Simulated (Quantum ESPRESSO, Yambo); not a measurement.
# A GW chain in Yambo: Diamond (Fd-3m, 2 atoms a cell), part 2 of 3

Wanted: ground state, empty states, screening and self-energy for Diamond (Fd-3m, 2 atoms a cell).

Quantum ESPRESSO 7.5 and Yambo 5.3.0; PBE and many-body steps on it, plane waves. Known limits of the many-body steps: not at the basis limit; coarse k mesh.

So far. Step 2 (Ground state): The gap is indirect, with the least direct gap 1.40 eV higher. Step 3 (Bands along the symmetry lines): The gap is 4.190 eV, −0.039 eV from the run before at this level.

**4. Empty states on the mesh, 6×6×6 mesh, 51 bands**

Level of this step: DFT, PBE, plane waves, norm-conserving pseudopotentials (Quantum ESPRESSO).

The sums over transitions need many empty states on a uniform mesh; this step solves for them.

File pw.in:

```
&control
  calculation = 'nscf'
  prefix = 'x'
  outdir = 'o'
  pseudo_dir = 'pseudo'
/
&system
  ibrav = 0
  nat = 2
  ntyp = 1
  ecutwfc = 74.0
  nbnd = 51
  force_symmorphic = .true.
/
&electrons
  conv_thr = 1e-9
  electron_maxstep = 80
  diago_full_acc = .true.
  diago_thr_init = 5e-6
/
ATOMIC_SPECIES
  C 12.011 C.upf
CELL_PARAMETERS angstrom
  -0.0000000000 1.7833700000 1.7833700000
  1.7833700000 -0.0000000000 1.7833700000
  1.7833700000 1.7833700000 0.0000000000
ATOMIC_POSITIONS crystal
  C 0.0000000000 0.0000000000 0.0000000000
  C 0.2500000000 0.2500000000 0.2500000000
K_POINTS automatic
  6 6 6 0 0 0
```

Started as:

```sh
OMP_NUM_THREADS=1 mpirun -n 8 pw.x -nk 4 -in pw.in > pw.out
```

Log:

```text
[banner, memory and clock lines left out]
Program PWSCF v.7.5 starts

     Atomic positions and unit cell read from directory:
     o/x.save/

     Message from routine setup:
     using ibrav=0 with symmetry is DISCOURAGED, use correct ibrav instead

     bravais-lattice index     =            0
     lattice parameter (alat)  =       4.7660  a.u.
     unit-cell volume          =      76.5510 (a.u.)^3
     number of atoms/cell      =            2
     number of atomic types    =            1
     number of electrons       =         8.00
     number of Kohn-Sham states=           51
     kinetic-energy cutoff     =      74.0000  Ry
     charge density cutoff     =     296.0000  Ry
     Exchange-correlation= PBE
                           (   1   4   3   4   0   0   0)

     celldm(1)=   4.766014  celldm(2)=   0.000000  celldm(3)=   0.000000
     celldm(4)=   0.000000  celldm(5)=   0.000000  celldm(6)=   0.000000

     crystal axes: (cart. coord. in units of alat)
               a(1) = (  -0.000000   0.707107   0.707107 )
               a(2) = (   0.707107  -0.000000   0.707107 )
               a(3) = (   0.707107   0.707107   0.000000 )

     reciprocal axes: (cart. coord. in units 2 pi/alat)
               b(1) = ( -0.707107  0.707107  0.707107 )
               b(2) = (  0.707107 -0.707107  0.707107 )
               b(3) = (  0.707107  0.707107 -0.707107 )
     Pseudo is Norm-conserving + core correction, Zval =  4.0
     Generated using ONCVPSP code by D. R. Hamann
     Using radial grid of 1248 points,  4 beta functions with:
     C                 4.00    12.01100     C ( 1.00)

     24 Sym. Ops. (no inversion) found

   Cartesian axes

     site n.     atom                  positions (alat units)
         1        C      tau(   1) = (   0.0000000   0.0000000   0.0000000  )
         2        C      tau(   2) = (   0.3535534   0.3535534   0.3535534  )

     number of k points=    16
                       cart. coord. in units 2pi/alat
        k(    1) = (   0.0000000   0.0000000   0.0000000), wk =   0.0092593
        k(    2) = (   0.1178511   0.1178511  -0.1178511), wk =   0.0740741
        k(    3) = (   0.2357023   0.2357023  -0.2357023), wk =   0.0740741
[...]
[... 4 further rows ...]
        k(   15) = (  -0.1178511  -0.3535534   0.5892557), wk =   0.2222222
        k(   16) = (  -0.7071068   0.2357023   0.0000000), wk =   0.1111111

     Dense  grid:     6615 G-vectors     FFT dimensions: (  27,  27,  27)

     The potential is recalculated from file :
     o/x.save/charge-density

     Starting wfcs are    8 randomized atomic wfcs +   43 random wfcs

     Band Structure Calculation

     End of band structure calculation

          k = 0.0000 0.0000 0.0000 (   869 PWs)   bands (ev):

    -8.1303  13.3585  13.3585  13.3585  18.9841  18.9841  18.9841  26.6878
    32.6551  40.2185  40.2185  40.9884  40.9884  40.9884  48.1681  60.6130
    60.6130  60.6130  81.5255  81.5255  81.5255  85.7548  85.7548  87.9125
[...]
125.0201 126.9153 132.7306

          k = 0.1179 0.1179-0.1179 (   830 PWs)   bands (ev):

[...]
134.0150 134.0150 135.9775

          k = 0.2357 0.2357-0.2357 (   823 PWs)   bands (ev):

[...]
102.6077 105.4137 110.2469 110.2469 115.0401 118.3646 118.3646 119.8291
   119.8291 120.2772 124.5185 131.5689 132.1936 132.1936 137.9862 137.9862
   138.5155 146.9801 146.9802

          k =-0.3536-0.3536 0.3536 (   832 PWs)   bands (ev):

     [... further k-points ...]

     highest occupied, lowest unoccupied level (ev):    13.3585   17.5657

     XML data file, pseudopotentials, collected wavefunctions
```

Elapsed: 1.5 s, on 8 MPI ranks of Arm Neoverse V1, shared host; peak memory 0.05 GiB.

This step gave:

```yaml
gap: 4.207 eV
k_of_the_valence_top: 0, 0, 0
k_of_the_conduction_bottom: 0, 0.3333, 0.3333
least_direct_gap: 5.626 eV
k_points_computed: 16
lowest_point_of_the_top_converged_band_above_the_valence_top: 119.3721 eV
```

On this mesh the gap is 4.207 eV.

**5. Conversion and set-up**

This step: Yambo 5.3.0; conversion and set-up on PBE, plane waves, norm-conserving pseudopotentials.

The states are converted to the many-body program's format and the q mesh is built.

Started as:

```sh
(cd o/x.save; p2y > p2y.log; mv SAVE ../..); yambo > setup.log
```

Log:

```text
 Yambo, version 5.3.0

 [02] CORE Variables Setup
 =========================

  [02.01] Unit cells
  ==================

  Cell kind             :  FCC
  Atoms in the cell     :  C
  number of C  atoms    :  2

  List of atomic masses
  Mass of C     :  12.01100

  List of atomic coordinates    : [cc]
  C1       :  0.000000  0.000000  0.000000  order 1
  C2       :  1.685040  1.685040  1.685040  order 2

  Alat factors          :  3.370081  3.370081  3.370081 [a.u.]
  Direct lattice volume :  76.55102 [a.u.]
  Direct lattice vectors:  A[ 1 ]  A[ 2 ]  A[ 3 ]
   A[ 1 ]: -0.000000  1.000000  1.000000  [iru]
  -0.000000  3.370081  3.370081  [cc]
   A[ 2 ]:  1.000000 -0.000000  1.000000  [iru]
   3.370081 -0.000000  3.370081  [cc]
   A[ 3 ]:  1.000000  1.000000  0.000000  [iru]
   3.370081  3.370081  0.000000  [cc]

  Recip. lattice volume :  3.240325 [a.u.]
  Recip. lattice vectors:  B[ 1 ]  B[ 2 ]  B[ 3 ]
   B[ 1 ]: -0.500000  0.500000  0.500000  [iku]
  -0.932201  0.932201  0.932201  [cc]
   B[ 2 ]:  0.500000 -0.500000  0.500000  [iku]
   0.932201 -0.932201  0.932201  [cc]
   B[ 3 ]:  0.500000  0.500000 -0.500000  [iku]
   0.932201  0.932201 -0.932201  [cc]

  [02.02] Symmetries
  ==================

  Inversion symmetry    : yes
  Spatial inversion     : no
  Inversion index       :  25
  K-space Time-reversal : yes
  Magnetic symmetries   : no
  Time-reversal derived K-space symmetries:   25   48
  Group table correct   : yes
  Symmetries units      :  [cc]

   [S  1]:   1.0000     -0.26553E-16 -0.26553E-16 -0.26553E-16   1.0000      0.26553E-16  0.26553E-16  0.26553E-16   1.0000
   [S  2]:  -1.0000      0.26553E-16 -0.26553E-16  0.26553E-16  -1.0000      0.26553E-16 -0.26553E-16 -0.26553E-16   1.0000
   [S  3]:  -1.0000     -0.26553E-16  0.26553E-16  0.26553E-16   1.0000     -0.26553E-16 -0.26553E-16  0.26553E-16  -1.0000
[...]
[S  9]: -0.26553E-16   1.0000     -0.26553E-16  0.26553E-16 -0.26553E-16   1.0000       1.0000      0.26553E-16  0.26553E-16
   [S 10]: -0.26553E-16  -1.0000      0.26553E-16  0.26553E-16  0.26553E-16  -1.0000       1.0000     -0.26553E-16 -0.26553E-16
     [... 36 further rows ...]
   [S*47]:   1.0000     -0.26553E-16  0.26553E-16 -0.26553E-16  0.26553E-16  -1.0000      0.26553E-16   1.0000     -0.26553E-16
   [S*48]:   1.0000      0.26553E-16 -0.26553E-16 -0.26553E-16 -0.26553E-16   1.0000      0.26553E-16  -1.0000      0.26553E-16

  [02.03] Reciprocal space
  ========================

  nG shells         :  117
  nG charge         :   6615
  nG WFs            :  1182
  nC WFs            :   869
  G-vecs. in first 11 shells:  [ Number ]
     1    9   15   27   51   59   65   89  113
   137  169
  ...
  Shell energy in first 11 shells:  [ mHa ]
    0.00000      1303.50      1738.00      3475.99      4779.49      5213.99      6951.99      8255.49      8689.99
    10428.0      11731.5
  ...

  [02.04] K-grid lattice
[...]
WF components:   826
  K [16]         [rlu]:  0.166667 -0.500000 -0.333333
         WF components:   820

  [02.05] Energies & Occupations
  ==============================

  [X] === General ===
  [X] Electronic Temperature                        :  0.000000  0.000000 [eV K]
  [X] Bosonic    Temperature                        :  0.000000  0.000000 [eV K]
  [X] Finite Temperature mode                       : no
  [X] El. density                                   :  0.70524E+24 [cm-3]
  [X] Fermi Level                                   :  13.35851 [eV]

  [X] === Gaps and Widths ===
  [X] Conduction Band Min                           :  4.207159 [eV]
  [X] Valence Band Max                              :  0.000000 [eV]
  [X] Filled Bands                                  :   4
  [X] Empty Bands                                   :    5   51
  [X] Direct Gap                                    :  5.625542 [eV]
  [X] Direct Gap localized at k                     :  1
  [X] Indirect Gap                                  :  4.207159 [eV]
  [X] Indirect Gap between kpts                     :   1  10
  [X] Last valence band width                       :  7.820919 [eV]
  [X] 1st conduction band width                     :  4.646056 [eV]

  E @ K [ 1]:  [eV]
   -21.4889    -0.457527E-8 -0.291281E-8   0.00000      5.62554      5.62554      5.62554      13.3293
  occ @ K [ 1]
   2.000000  2.000000  2.000000  2.000000  0.000000  0.000000  0.000000  0.000000
  E @ K [ 2]:  [eV]
  -20.72244  -3.75770  -1.02506  -1.02506   6.96960   6.96960   7.43379  13.96857
  occ @ K [ 2]
[...]
E @ K [ 3]:  [eV]
[...]
occ @ K [ 3]
[...]
E @ K [ 8]:  [eV]
[...]
occ @ K [ 8]
[...]
E @ K [ 9]:  [eV]
[...]
occ @ K [ 9]
[...]
E @ K [10]:  [eV]
[...]
occ @ K [10]
[...]
E @ K [11]:  [eV]
[...]
occ @ K [11]
[...]
E @ K [12]:  [eV]
[...]
occ @ K [12]
[...]
E @ K [13]:  [eV]
[...]
occ @ K [13]
[...]
E @ K [14]:  [eV]
[...]
occ @ K [14]
[...]
E @ K [15]:  [eV]
[...]
occ @ K [15]
[...]
E @ K [16]:  [eV]
  -12.23250 -12.23250  -7.82092  -7.82092   8.28167   8.28167  14.53876  14.53876
  occ @ K [16]
   2.000000  2.000000  2.000000  2.000000  0.000000  0.000000  0.000000  0.000000

 [03] Transferred momenta grid and indexing
 ==========================================

 IBZ Q-points                                      :  16
 BZ  Q-points                                      :  216

 K/Q-points units:
 rlu = crystal or reduced units; cc = cartesian coordinates; iku = interal k-units

 Q [ 1]         [rlu]:  0.000000  0.000000  0.000000
 Q [ 2]         [rlu]:  0.39018E-17  0.39018E-17  0.16667
 Q [ 3]         [rlu]:  0.78036E-17  0.78036E-17  0.33333
[...]
Q [ 8]         [rlu]:  0.84430E-16  0.16667     -0.33333
 Q [ 9]         [rlu]: -0.37578E-16  0.16667     -0.16667
 Q [10]         [rlu]:  0.17390E-18  0.33333      0.33333
     [... 4 further rows ...]
 Q [15]         [rlu]:  0.166667  0.333333 -0.333333
 Q [16]         [rlu]:  0.166667 -0.500000 -0.333333

  [03.01] X indexes
  =================

   [03.01.01] Sigma indexes
   ========================

 [06] Game Over & Game summary
```

(Continued in part 3 of 3.)

[Paths, hosts, dates, memory and timing lines, banners, echoed tables and standing remarks are left out of the program output.]

[Logs are printed without paths, hosts, clocks, repeated set-up lines and the standing remarks that a program may print on its own settings, such as how far it seeks lower states.]

[Runs of the session that timed out or met a known fault of the program may be left out.]

[Hosts, paths, dates, database ids (printed as entryN), source tags and the programs' standing remarks are cut or masked in the printed files.]
